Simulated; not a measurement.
## Ti_Mg (−1) in a 54-atom cell of MgO (Fm-3m)

Aim: the structure, spin and electronic states of Ti_Mg in MgO (Fm-3m) with charge −1. The model is a cell of 54 host atoms with 1 Mg taken out and 1 Ti put in.

Main program and level: unnamed code; plane-wave PAW DFT, r2SCAN; relaxation and single points of a defect supercell at fixed charge in a uniform background.

## (1) Starting point

The cell holds 54 atoms: 26 Mg, 27 O and 1 Ti. Cell: a = 8.925 Å, b = 8.925 Å, c = 8.925 Å, α = 60.0°, β = 60.0°, γ = 60.0°. It derives from MgO (space group Fm-3m). Nearest the centre at fractional (0.667, 0.667, 0.333): Ti51 at 0.00 Å, O28 at 2.10 Å, O44 at 2.10 Å, O32 at 2.10 Å, O34 at 2.10 Å, O46 at 2.10 Å, O50 at 2.10 Å, Mg9 at 2.98 Å. The cell carries charge −1.

The host's dielectric constants go in as inputs: 3.24 for the electrons alone, 10.37 with the ions, from a response run on this crystal (DFPT, PBEsol) at that run's own cell.

The cell's shortest repeat is 8.9 Å.

Spin is on, and the cell's moment is fixed at 1 μB.

## (2) Geometry, r2SCAN

Random displacements of about 0.05 Å break the site symmetry at the start, so that the relaxation can reach a distorted minimum if there is one. Forces are taken at one point at (¼, ¼, ¼). The cell holds 1 electron more than the neutral one, with a uniform background that keeps it neutral on the whole. The electron count is odd, so at least one spin is unpaired; this run locks the moment at 1 μB.

qm1_M1.relax/input.yaml

```yaml
crystal:
  lattice:
    - [0.0, 6.31124291, 6.31124291]
    - [6.31124291, 0.0, 6.31124291]
    - [6.31124291, 6.31124291, 0.0]
  atoms:
    - { symbol: Mg, position: [0.0, 0.0, 0.0] }
    - { symbol: O, position: [0.16666667, 0.16666667, 0.16666667] }
    - { symbol: Mg, position: [0.0, 0.0, 0.33333333] }
    - { symbol: O, position: [0.16666667, 0.16666667, 0.5] }
    - { symbol: Mg, position: [0.0, 0.0, 0.66666667] }
    - { symbol: O, position: [0.16666667, 0.16666667, 0.83333333] }
    - { symbol: Mg, position: [0.0, 0.33333333, 0.0] }
    - { symbol: O, position: [0.16666667, 0.5, 0.16666667] }
    - { symbol: Mg, position: [0.0, 0.33333333, 0.33333333] }
    - { symbol: O, position: [0.16666667, 0.5, 0.5] }
    - { symbol: Mg, position: [0.0, 0.33333333, 0.66666667] }
    - { symbol: O, position: [0.16666667, 0.5, 0.83333333] }
    - { symbol: Mg, position: [0.0, 0.66666667, 0.0] }
    - { symbol: O, position: [0.16666667, 0.83333333, 0.16666667] }
    - { symbol: Mg, position: [0.0, 0.66666667, 0.33333333] }
    - { symbol: O, position: [0.16666667, 0.83333333, 0.5] }
    - { symbol: Mg, position: [0.0, 0.66666667, 0.66666667] }
    - { symbol: O, position: [0.16666667, 0.83333333, 0.83333333] }
    - { symbol: Mg, position: [0.33333333, 0.0, 0.0] }
    - { symbol: O, position: [0.5, 0.16666667, 0.16666667] }
    - { symbol: Mg, position: [0.33333333, 0.0, 0.33333333] }
    - { symbol: O, position: [0.5, 0.16666667, 0.5] }
    - { symbol: Mg, position: [0.33333333, 0.0, 0.66666667] }
    - { symbol: O, position: [0.5, 0.16666667, 0.83333333] }
    - { symbol: Mg, position: [0.33333333, 0.33333333, 0.0] }
    - { symbol: O, position: [0.5, 0.5, 0.16666667] }
    - { symbol: Mg, position: [0.33333333, 0.33333333, 0.33333333] }
    - { symbol: O, position: [0.5, 0.5, 0.5] }
    - { symbol: Mg, position: [0.33333333, 0.33333333, 0.66666667] }
    - { symbol: O, position: [0.5, 0.5, 0.83333333] }
    - { symbol: Mg, position: [0.33333333, 0.66666667, 0.0] }
    - { symbol: O, position: [0.5, 0.83333333, 0.16666667] }
    - { symbol: Mg, position: [0.33333333, 0.66666667, 0.33333333] }
    - { symbol: O, position: [0.5, 0.83333333, 0.5] }
    - { symbol: Mg, position: [0.33333333, 0.66666667, 0.66666667] }
    - { symbol: O, position: [0.5, 0.83333333, 0.83333333] }
    - { symbol: Mg, position: [0.66666667, 0.0, 0.0] }
    - { symbol: O, position: [0.83333333, 0.16666667, 0.16666667] }
    - { symbol: Mg, position: [0.66666667, 0.0, 0.33333333] }
    - { symbol: O, position: [0.83333333, 0.16666667, 0.5] }
    - { symbol: Mg, position: [0.66666667, 0.0, 0.66666667] }
    - { symbol: O, position: [0.83333333, 0.16666667, 0.83333333] }
    - { symbol: Mg, position: [0.66666667, 0.33333333, 0.0] }
    - { symbol: O, position: [0.83333333, 0.5, 0.16666667] }
    - { symbol: Mg, position: [0.66666667, 0.33333333, 0.33333333] }
    - { symbol: O, position: [0.83333333, 0.5, 0.5] }
    - { symbol: Mg, position: [0.66666667, 0.33333333, 0.66666667] }
    - { symbol: O, position: [0.83333333, 0.5, 0.83333333] }
    - { symbol: Mg, position: [0.66666667, 0.66666667, 0.0] }
    - { symbol: O, position: [0.83333333, 0.83333333, 0.16666667] }
    - { symbol: Ti, position: [0.66666667, 0.66666667, 0.33333333], spin: 1.0 }
    - { symbol: O, position: [0.83333333, 0.83333333, 0.5] }
    - { symbol: Mg, position: [0.66666667, 0.66666667, 0.66666667] }
    - { symbol: O, position: [0.83333333, 0.83333333, 0.83333333] }
  host:
    repeats: [3, 3, 3]
    atoms:
      - { symbol: Mg, position: [0.0, 0.0, 0.0] }
      - { symbol: O, position: [0.5, 0.5, 0.5] }
total_charge: -1
basis:
  ecutwfc: 500
  xc_grid: 2
hamiltonian:
  xc: r2scan
  pseudopotentials: { kind: paw, paw: { folder: soft_1 } }
kpoints:
  mp_grid: { grid: [1, 1, 1], shift: [0.25, 0.25, 0.25] }
magnetization:
  spin_polarized: true
  initial_magnetization: 1
  spin_locking: { lock_magnetization: hard }
scf:
  occupations: { method: fixed }
  max_iter: 80
output:
  forces: true
  charged_corrections:
    epsilon: 3.24
    static_epsilon: 10.37
    defect_position: [0.666667, 0.666667, 0.333333]
relax:
  f_tol: 0.02
  max_steps: 80
  random_displacement: { amplitude: 0.05, seed: 244 }
checkpoint:
  write: "../qm1_M1.relax.run"
  compress: false
  write_wavefunctions: true
  write_every: 100000
```

Started as:

```
$ dft run input.yaml --threads 4 --pin off --max-ram 15073MiB --backend cpu --events-out ev --progress --plain --runs-dir out
```

Numbers of over 12 decimals in the logs are rounded to 6 here.

The log of the run:

```text
[... repeated set-up lines and file paths are left out, and long positions are rounded to six places ...]
Warning: This run holds its total moment fixed (magnetization.spin_locking.lock_magnetization: hard) and mixes its density by anderson or broyden (scf.mixing.algorithm, typed or taken by auto). [...]
Engine: dft, x86_64-unknown-linux-gnu
Pseudopotentials: kind: paw
Pseudopotential: Mg, paw, valence charge 10, recommended cutoff 500 eV (meta_gga), soft_1/Mg.paw
Pseudopotential: O, paw, valence charge 6, recommended cutoff 500 eV (meta_gga), soft_1/O.paw
Pseudopotential: Ti, paw, valence charge 12, recommended cutoff 500 eV (meta_gga), soft_1/Ti.paw
Functional definition: r2SCAN
  parameter k0 = 0.174
  parameter k1 = 0.065
  parameter a1 = 4.9479
  exchange = r2scan_x(k0 = k0, k1 = k1, a1 = a1)
  correlation = r2scan_c
Crystal: 54 atoms, lattice volume = 502.776 Å³
Basis set: ecut = 500 eV, 12675 PW (Γ), exchange–correlation on 144×144×144 points (8 copies of the dense FFT grid, shifted against one another)
Bands: 272, of which v1, the nominal top of the filled ones, is band 218 counted from 1 (217 counted from 0)
Symmetry: 1 space group operations
k-points: 1
Non-local potential: Mg, projectors of the file, l = 0: 3, l = 1: 2, l = 2: 1
Non-local potential: O, projectors of the file, l = 0: 2, l = 1: 2, l = 2: 1
Non-local potential: Ti, projectors of the file, l = 0: 3, l = 1: 2, l = 2: 3, l = 3: 1
PAW form: soft (Blöchl's): semilocal exchange-correlation on the pseudo side does not see the compensation charge
PAW frozen core: Mg, regenerated for the run's functional (the file was generated under x = pbe(κ = 0.804, μ = 0.219515), c = pbe(β = 0.066725))
PAW frozen core: O, regenerated for the run's functional (the file was generated under x = pbe(κ = 0.804, μ = 0.219515), c = pbe(β = 0.066725))
PAW frozen core: Ti, regenerated for the run's functional (the file was generated under x = pbe(κ = 0.804, μ = 0.219515), c = pbe(β = 0.066725))
PAW one-centre angular grid: Mg, 302 points (default); XC on 224 Gauss nodes
PAW one-centre angular grid: O, 302 points (default); XC on 160 Gauss nodes
PAW one-centre angular grid: Ti, 590 points (default); XC on 160 Gauss nodes
Initial density: superposition of atomic densities (chi_scale 0.1, normalization cell, long waves kept (reshape's long-wave potential 0.04 eV rms))
Starting moments: Σ|m| = 1 μB on 1 of 54 sites
Initial wavefunctions: pseudopotential atomic-orbital guess
Functional: x = r2scan, c = r2scan; τ floored in thin density (d = 2e-4 eV/Å³)
SCF iter   1: F=—  HF=-68004.979440 eV  |F-HF|=—  |Δ(HF+E_count)|=         —  Δρ=4.48e-2 (↑4.45e-2 ↓4.48e-2)  dr2=3.60e1  dr2_τ=5.71e-1  dr2_m=2.04e-1  M=1.000 μB ∫|m|=1.133 μB  β_m=1.20  ethr=3.10e-3  ⟨swp⟩=5.0  Hψ=1529  notcnv=0  defer=104
preconditioner: auto → Resta (q_TF=auto, 2.663 Å⁻¹)  ε∞=3.2  [insulator: Δε(μ)=0.039 eV  Ē_g=16.553 eV  n_scr=168 (ndim 8)  ℏωp=24.5 eV  f_vac=0.000  ε∞_Penn≈3.2]
spin=Collinear: Resta preconditioning applied to the charge; magnetization (m = ρ↑ − ρ↓) channel mixes plain (no charge-response kernel on spin).
SCF iter   2: F=—  HF=-68009.634923 eV  |F-HF|=—  |Δ(HF+E_count)|=    4.66e0  Δρ=2.89e-2 (↑2.89e-2 ↓2.74e-2)  dr2=1.25e1  dr2_τ=2.28e-1  dr2_m=3.02e-2  M=1.000 μB ∫|m|=1.091 μB  β_m=1.20  ethr=3.10e-3  ⟨swp⟩=4.0  Hψ=991  notcnv=0  defer=103  κ⁻¹=1.0e0(r=1)
SCF iter   3: F=—  HF=-68010.767479 eV  |F-HF|=—  |Δ(HF+E_count)|=    1.13e0  Δρ=2.51e-2 (↑2.51e-2 ↓2.16e-2)  dr2=5.37e0  dr2_τ=9.26e-2  dr2_m=5.47e-1  M=1.000 μB ∫|m|=2.644 μB  β_m=1.20  ethr=2.88e-3  ⟨swp⟩=3.0  Hψ=595  notcnv=0  defer=102  κ⁻¹=2.8e-2(r=2)
SCF iter   4: F=—  HF=-68012.747619 eV  |F-HF|=—  |Δ(HF+E_count)|=    1.98e0  Δρ=1.47e-2 (↑1.17e-2 ↓1.47e-2)  dr2=1.59e0  dr2_τ=2.93e-2  dr2_m=2.84e-1  M=1.000 μB ∫|m|=2.909 μB  β_m=1.20  ethr=1.23e-3  ⟨swp⟩=2.5  Hψ=905  notcnv=0  defer=105  κ⁻¹=2.7e-2(r=3)
SCF iter   5: F=—  HF=-68014.153598 eV  |F-HF|=—  |Δ(HF+E_count)|=    1.41e0  Δρ=9.30e-3 (↑6.90e-3 ↓9.30e-3)  dr2=1.92e-1  dr2_τ=1.69e-2  dr2_m=2.27e-1  M=1.000 μB ∫|m|=2.904 μB  β_m=1.20  ethr=3.64e-4  ⟨swp⟩=3.0  Hψ=974  notcnv=0  defer=105  κ⁻¹=1.6e-3(r=4)
SCF iter   6: F=—  HF=-68014.612116 eV  |F-HF|=—  |Δ(HF+E_count)|=   4.59e-1  Δρ=3.43e-3 (↑3.43e-3 ↓2.58e-3)  dr2=5.39e-2  dr2_τ=1.84e-3  dr2_m=1.72e-2  M=1.000 μB ∫|m|=2.773 μB  β_m=1.20  ethr=4.42e-5  ⟨swp⟩=4.5  Hψ=841  notcnv=0  defer=105  κ⁻¹=3.6e-4(r=5)
SCF iter   7: F=—  HF=-68014.633312 eV  |F-HF|=—  |Δ(HF+E_count)|=   2.12e-2  Δρ=2.14e-3 (↑2.14e-3 ↓1.83e-3)  dr2=1.18e-2  dr2_τ=9.46e-4  dr2_m=1.27e-2  M=1.000 μB ∫|m|=2.772 μB  β_m=1.20  ethr=1.24e-5  ⟨swp⟩=3.5  Hψ=998  notcnv=0  defer=105  κ⁻¹=1.2e-4(r=6)
SCF iter   8: F=—  HF=-68014.656463 eV  |F-HF|=—  |Δ(HF+E_count)|=   2.32e-2  Δρ=4.82e-4 (↑4.82e-4 ↓4.52e-4)  dr2=1.62e-3  dr2_τ=4.01e-5  dr2_m=1.70e-5  M=1.000 μB ∫|m|=2.789 μB  β_m=1.20  ethr=2.71e-6  ⟨swp⟩=3.0  Hψ=886  notcnv=0  defer=105  κ⁻¹=6.6e-6(r=7)
SCF iter   9: F=—  HF=-68014.659488 eV  |F-HF|=—  |Δ(HF+E_count)|=   3.03e-3  Δρ=3.37e-4 (↑3.37e-4 ↓2.64e-4)  dr2=6.11e-4  dr2_τ=1.20e-5  dr2_m=3.49e-5  M=1.000 μB ∫|m|=2.789 μB  β_m=1.20  ethr=3.72e-7  ⟨swp⟩=2.0  Hψ=931  notcnv=0  defer=104  κ⁻¹=2.6e-6(r=8)
SCF iter  10: F=—  HF=-68014.660431 eV  |F-HF|=—  |Δ(HF+E_count)|=   9.43e-4  Δρ=2.37e-4 (↑2.37e-4 ↓1.40e-4)  dr2=2.31e-4  dr2_τ=3.69e-6  dr2_m=2.31e-5  M=1.000 μB ∫|m|=2.789 μB  β_m=1.20  ethr=1.40e-7  ⟨swp⟩=2.5  Hψ=884  notcnv=0  defer=105  κ⁻¹=3.5e-6(r=8)
SCF iter  11: F=—  HF=-68014.660617 eV  |F-HF|=—  |Δ(HF+E_count)|=   1.86e-4  Δρ=2.36e-4 (↑2.36e-4 ↓1.30e-4)  dr2=2.32e-4  dr2_τ=2.99e-6  dr2_m=1.51e-5  M=1.000 μB ∫|m|=2.788 μB  β_m=1.20  ethr=5.31e-8  ⟨swp⟩=2.5  Hψ=830  notcnv=0  defer=105  κ⁻¹=1.2e-6(r=8)
SCF iter  12: F=—  HF=-68014.660545 eV  |F-HF|=—  |Δ(HF+E_count)|=   7.19e-5  Δρ=2.36e-4 (↑2.36e-4 ↓1.29e-4)  dr2=2.29e-4  dr2_τ=3.01e-6  dr2_m=1.57e-5  M=1.000 μB ∫|m|=2.788 μB  β_m=1.20  ethr=5.31e-8  ⟨swp⟩=2.0  Hψ=717  notcnv=0  defer=105  κ⁻¹=1.5e-7(r=8)
SCF iter  13: F=—  HF=-68014.660274 eV  |F-HF|=—  |Δ(HF+E_count)|=   2.71e-4  Δρ=2.47e-4 (↑2.47e-4 ↓1.30e-4)  dr2=2.38e-4  dr2_τ=3.49e-6  dr2_m=1.94e-5  M=1.000 μB ∫|m|=2.788 μB  β_m=1.20  ethr=5.27e-8  ⟨swp⟩=2.5  Hψ=831  notcnv=0  defer=105  κ⁻¹=3.7e-7(r=8)
SCF iter  14: F=—  HF=-68014.661139 eV  |F-HF|=—  |Δ(HF+E_count)|=   8.65e-4  Δρ=2.01e-4 (↑2.01e-4 ↓1.15e-4)  dr2=1.74e-4  dr2_τ=2.08e-6  dr2_m=1.15e-5  M=1.000 μB ∫|m|=2.786 μB  β_m=1.20  ethr=5.27e-8  ⟨swp⟩=3.5  Hψ=1215  notcnv=0  defer=105  κ⁻¹=3.2e-6(r=8)
[...]
[... the SCF cycles and remarks between the steps are left out from here to the last step ...]
relax step   2: F+E_penalty+E_count = -68015.46306864 eV  Δ(F+E_penalty+E_count) = -8.008e-1 eV  max|allowed force component| = 7.917e-1 eV/Å  Δτ_max = 0.0750 Å  (6 SCF iters, dr2 threshold 1.00e-4 eV, accepted)
relax step   3: F+E_penalty+E_count = -68015.69642836 eV  Δ(F+E_penalty+E_count) = -2.334e-1 eV  max|allowed force component| = 8.673e-1 eV/Å  Δτ_max = 0.0947 Å  (19 SCF iters, dr2 threshold 3.92e-5 eV, accepted)
relax step   4: F+E_penalty+E_count = -68015.70394974 eV  Δ(F+E_penalty+E_count) = -7.521e-3 eV  max|allowed force component| = 8.354e-1 eV/Å  Δτ_max = 0.0650 Å  (11 SCF iters, dr2 threshold 1.00e-4 eV, accepted)
relax step   5: F+E_penalty+E_count = -68015.80197113 eV  Δ(F+E_penalty+E_count) = -9.802e-2 eV  max|allowed force component| = 9.091e-2 eV/Å  Δτ_max = 0.1058 Å  (22 SCF iters, dr2 threshold 1.00e-4 eV, accepted)
relax step   6: F+E_penalty+E_count = -68015.80440513 eV  Δ(F+E_penalty+E_count) = -2.434e-3 eV  max|allowed force component| = 1.614e-2 eV/Å  Δτ_max = 0.0089 Å  (11 SCF iters, dr2 threshold 5.17e-7 eV, accepted)
iter 1 solved again at ethr=1.58e-11 eV; its pass at ethr=3.10e-3 eV (dr2=6.87e-8 eV) is discarded
SCF iter   1: F=—  HF=-68015.804405 eV  |F-HF|=—  |Δ(HF+E_count)|=         —  Δρ=3.22e-6 (↑3.22e-6 ↓2.40e-6)  dr2=6.87e-8  dr2_τ=1.16e-9  dr2_m=5.23e-9  M=1.000 μB ∫|m|=2.796 μB  β_m=1.20  ethr=1.58e-11  ⟨swp⟩=1.0  Hψ=1328  notcnv=0  defer=100
SCF iter   2: F=-68015.804405 eV  HF=-68015.804405 eV  |F-HF|=3.11e-8  |Δ(HF+E_count)|=   3.56e-8  Δρ=3.09e-6 (↑3.09e-6 ↓1.96e-6)  dr2=5.70e-8  dr2_τ=6.41e-10  dr2_m=2.87e-9  M=1.000 μB ∫|m|=2.796 μB  ethr=1.58e-11  ⟨swp⟩=2.0  Hψ=1385  notcnv=0
SCF 7 converged in 2 iterations: F = -68015.804405 eV  dr2 = 5.70e-8
relax step   7: F+E_penalty+E_count = -68015.80440516 eV  Δ(F+E_penalty+E_count) = -2.174e-8 eV  max|allowed force component| = 1.608e-2 eV/Å  Δτ_max = 0.0000 Å  (2 SCF iters, accepted)
NSCF: frozen V_eff on 1 k-points
the band table was solved once a step of the walk had ended and its energy, with any forces and stress, was formed, with the checks that follow a solve (2248 applications of the Hamiltonian). They found nothing against the state; [...]
iter 1 solved again at ethr=1.31e-11 eV; its pass at ethr=3.10e-3 eV (dr2=5.72e-8 eV) is discarded
SCF iter   1: F=—  HF=-68015.804405 eV  |F-HF|=—  |Δ(HF+E_count)|=         —  Δρ=3.09e-6 (↑3.09e-6 ↓1.96e-6)  dr2=5.71e-8  dr2_τ=6.41e-10  dr2_m=2.87e-9  M=1.000 μB ∫|m|=2.796 μB  β_m=1.20  ethr=1.31e-11  ⟨swp⟩=1.0  Hψ=1510  notcnv=0
SCF iter   2: F=-68015.804405 eV  HF=-68015.804405 eV  |F-HF|=2.53e-8  |Δ(HF+E_count)|=   2.08e-8  Δρ=2.96e-6 (↑2.96e-6 ↓1.84e-6)  dr2=5.05e-8  dr2_τ=4.54e-10  dr2_m=1.93e-9  M=1.000 μB ∫|m|=2.796 μB  ethr=1.31e-11  ⟨swp⟩=3.5  Hψ=1262  notcnv=0
SCF 8 converged in 2 iterations: F = -68015.804405 eV  dr2 = 5.05e-8
NSCF: frozen V_eff on 1 k-points
the band table was solved once a step of the walk had ended and its energy, with any forces and stress, was formed, with the checks that follow a solve (1586 applications of the Hamiltonian). They found nothing against the state; [...]
SCF converged after 2 iterations
Stability not checked: this state was not tested for a lower state beside it, because the mixer in use, unlike msr1, does not test its closes by its own steps (another_mixer; see scf.mixing.algorithm and scf.lower_state_search)
Magnetization: 1.0000 μB (218.0000 up, 217.0000 down)
Absolute magnetization: 2.8052 μB (∫|ρ↑−ρ↓|, with the PAW one-centre terms)
Spin contamination: 1.0040 ħ² per cell (⟨S²⟩ above its minimum at these occupations)
Per-site moments (μB) at R_I (Å): [(-0.00472756, 0.849012), (-0.010035, 0.865593), (-0.00596301, 0.867126), [... 51 left out ...]
Free energy (F): -68015.804405 eV
Harris-Foulkes:  -68015.804405 eV  (|F-HF|=2.53e-8)
Internal energy: -68015.804405 eV  (E = F + TS)
E sigma→0 (E₀):  -68015.804405 eV
Fermi energy:    13.792367 (↑ 12.587283, ↓ 13.977990) eV
--- Per-component energies (eV) ---
  E_band       = -8219.554121
  E_kinetic    = 6840.741907
  E_local      = -44997.300528  (includes V_loc(G=0)·N_el)
  E_nonlocal   = 6534.669370
  E_hartree    = 15018.371440
  E_xc         = -2763.877506
  E_vxc        = -3980.278315  (∫ρ·V_xc dr)
  E_paw        = -13418.119938  (= ΣΔE_a)
  E_vpaw       = -2907.983482  (= ΣTr[D̂ρ^β])
  E_aug_tail   = 0.007680  (compensation charges beyond the density's cutoff)
  E_vtau       = 253.846350  (kinetic-family band-sum trace: ∫τ·v_τ [+ j·A + Jᵃ·Aᵃ] dr)
  E_ewald      = -35228.499554
  E_core_change = -1.797277  (= ΣΔE_core)
  E_smearing   = -0.000000  (= −TS)
  E_closure    = 0.000000  (closes the sum)
  E_deformation_potential = -18.630647  (in the stress; not in F)
  Σ components = -68015.804405   (vs F -68015.804405, Δ=0.00e0)
--- Forces (eV/Å), atoms counted from 1 ---
  atom   1  Mg     0.00440905     0.00084780     0.00551218
  atom   2  O      0.00104602     0.00170866    -0.00097489
  [... 25 atoms left out ...]
  atom  28  O      0.00158278     0.00751288    -0.00544337
  [... 3 atoms left out ...]
  atom  32  O      0.01010743     0.01570315     0.00882713
  [... 1 atom left out ...]
  atom  34  O      0.01165151    -0.00669075    -0.00266022
  atom  35  Mg    -0.00864507    -0.00206563     0.00824246
  [... 8 atoms left out ...]
  atom  44  O     -0.01356934     0.00419380     0.00241352
  [... 1 atom left out ...]
  atom  46  O     -0.00868834    -0.01601554    -0.01128162
  atom  47  Mg     0.00332337     0.00426390    -0.00700324
  [... 2 atoms left out ...]
  atom  50  O     -0.00364517    -0.01106943     0.00474626
  atom  51  Ti    -0.00389647     0.00161301     0.00082024
  [... 1 atom left out ...]
  atom  53  Mg    -0.00053958    -0.00392286     0.00867391
  [... 1 atom left out ...]
  max |Σ_I F_I| component: 2.78e-2 eV/Å
--- Charged-cell corrections in eV (Makov–Payne, q = -1.000 e, ε = 10.370) ---
  F (periodic)     = -68015.804405  (uncorrected; the corrections below are reported, never added to it)
  E_corr1          = +0.252188  (monopole, q²α_M/2εL)
  F Makov-Payne    = -68015.552217  (F + E_corr1; no measured alignment; for a localised charge, not one spread in a band: unchecked)
  no potential alignment in this run, which stands beside a crystal: run the host's input off dft write-host-input, and read the two finished runs by dft place-levels (neither reads a slab, a wire or a sheet, whose cell leaves a vacuum)
--- Band table (eV) ---
  k-point 0 ↑: bands = ["-67.0684", "-67.0668", "-67.0618", "-67.0601", [... 264 left out ...] "21.3517", "21.3913", "21.5846", "21.5864"]
  k-point 0 ↓: bands = ["-67.0731", "-67.0714", "-67.0664", "-67.0647", [... 264 left out ...] "21.2983", "21.3482", "21.5937", "21.6132"]
--- Relaxed structure (7 steps of the walk, 7 accepted, 0 SCFs on fresh bases) ---
  F+E_penalty+E_count = -68015.80440516 eV   max|allowed force component| = 1.608e-2 eV/Å
  atoms:
    - { symbol: Mg, position: [0.000335, 0.000150, -0.000717] }
    - { symbol: O, position: [0.166329, 0.166403, 0.166487] }
    [... 25 atoms left out ...]
    - { symbol: O, position: [0.495596, 0.495708, 0.504164] }
    [... 3 atoms left out ...]
    - { symbol: O, position: [0.495246, 0.837624, 0.161999] }
    [... 1 atom left out ...]
    - { symbol: O, position: [0.495574, 0.836948, 0.503939] }
    - { symbol: Mg, position: [0.332074, 0.666362, 0.667626] }
    [... 8 atoms left out ...]
    - { symbol: O, position: [0.837344, 0.495785, 0.162497] }
    [... 1 atom left out ...]
    - { symbol: O, position: [0.837718, 0.495095, 0.504366] }
    - { symbol: Mg, position: [0.666611, 0.332372, 0.667123] }
    [... 2 atoms left out ...]
    - { symbol: O, position: [0.837347, 0.837020, 0.162251] }
    - { symbol: Ti, position: [0.666432, 0.666383, 0.333217] }
    [... 1 atom left out ...]
    - { symbol: Mg, position: [0.666128, 0.665802, 0.668179] }
    [... 1 atom left out ...]
```

Elapsed: 5.7 min, on 4 threads of Intel Xeon Platinum 8259CL at 2.50GHz (Skylake/Cascade Lake), shared host; peak memory 2.6 GiB.

The steps of the relaxation:

```
step  energy less that of the first step (eV)  largest force component (eV/Å)
   1                                   0.0000                          1.9122
   2                                  -0.8008                          0.7917
   3                                  -1.0341                          0.8673
   4                                  -1.0416                          0.8354
   5                                  -1.1397                          0.0909
   6                                  -1.1421                          0.0161
   7                                  -1.1421                          0.0161
```

The atoms that moved most (Å, from the sites as typed, ahead of the random displacement, the mean shift of all atoms taken out):

```
atom      dx      dy      dz  length
 O32   0.000  -0.057   0.000   0.057
 O46  -0.001   0.057   0.000   0.057
 O28   0.002   0.001  -0.052   0.052
 O50  -0.002   0.000   0.052   0.052
 O34   0.050  -0.001  -0.002   0.051
 O44  -0.050   0.001   0.002   0.050
Mg45  -0.008   0.006  -0.007   0.012
Mg39   0.008  -0.006   0.007   0.012
```

The largest force component ends at 0.0161 eV/Å, within the tolerance of 0.02 eV/Å. The energy fell by 1.14 eV, counted from the randomly displaced start.

Neighbours of Ti51 at the end:

```
atom  distance (Å)
 O34         2.154
 O44         2.154
 O28         2.155
 O50         2.156
 O32         2.161
 O46         2.161
Mg47         2.981
Mg37         2.981
Mg21         2.983
Mg33         2.983
Mg15         2.984
 Mg9         2.984
Mg35         2.985
Mg13         2.985
Mg53         2.986
Mg39         2.986
```

(Part 1 of 2 ends here.)

[Logs are printed without paths, hosts, clocks, repeated set-up lines and the standing remarks that a program may print on its own settings, such as how far it seeks lower states.]

[Hosts, paths, dates, database ids (printed as entryN), source tags and the programs' standing remarks are cut or masked in the printed files.]

[A defect's name tells the site on which it was built; relaxed atoms can leave that site.]

[For some hosts the program warned that the k-mesh of the response run may be too coarse for force constants and the static dielectric constant; such warnings are not shown here.]
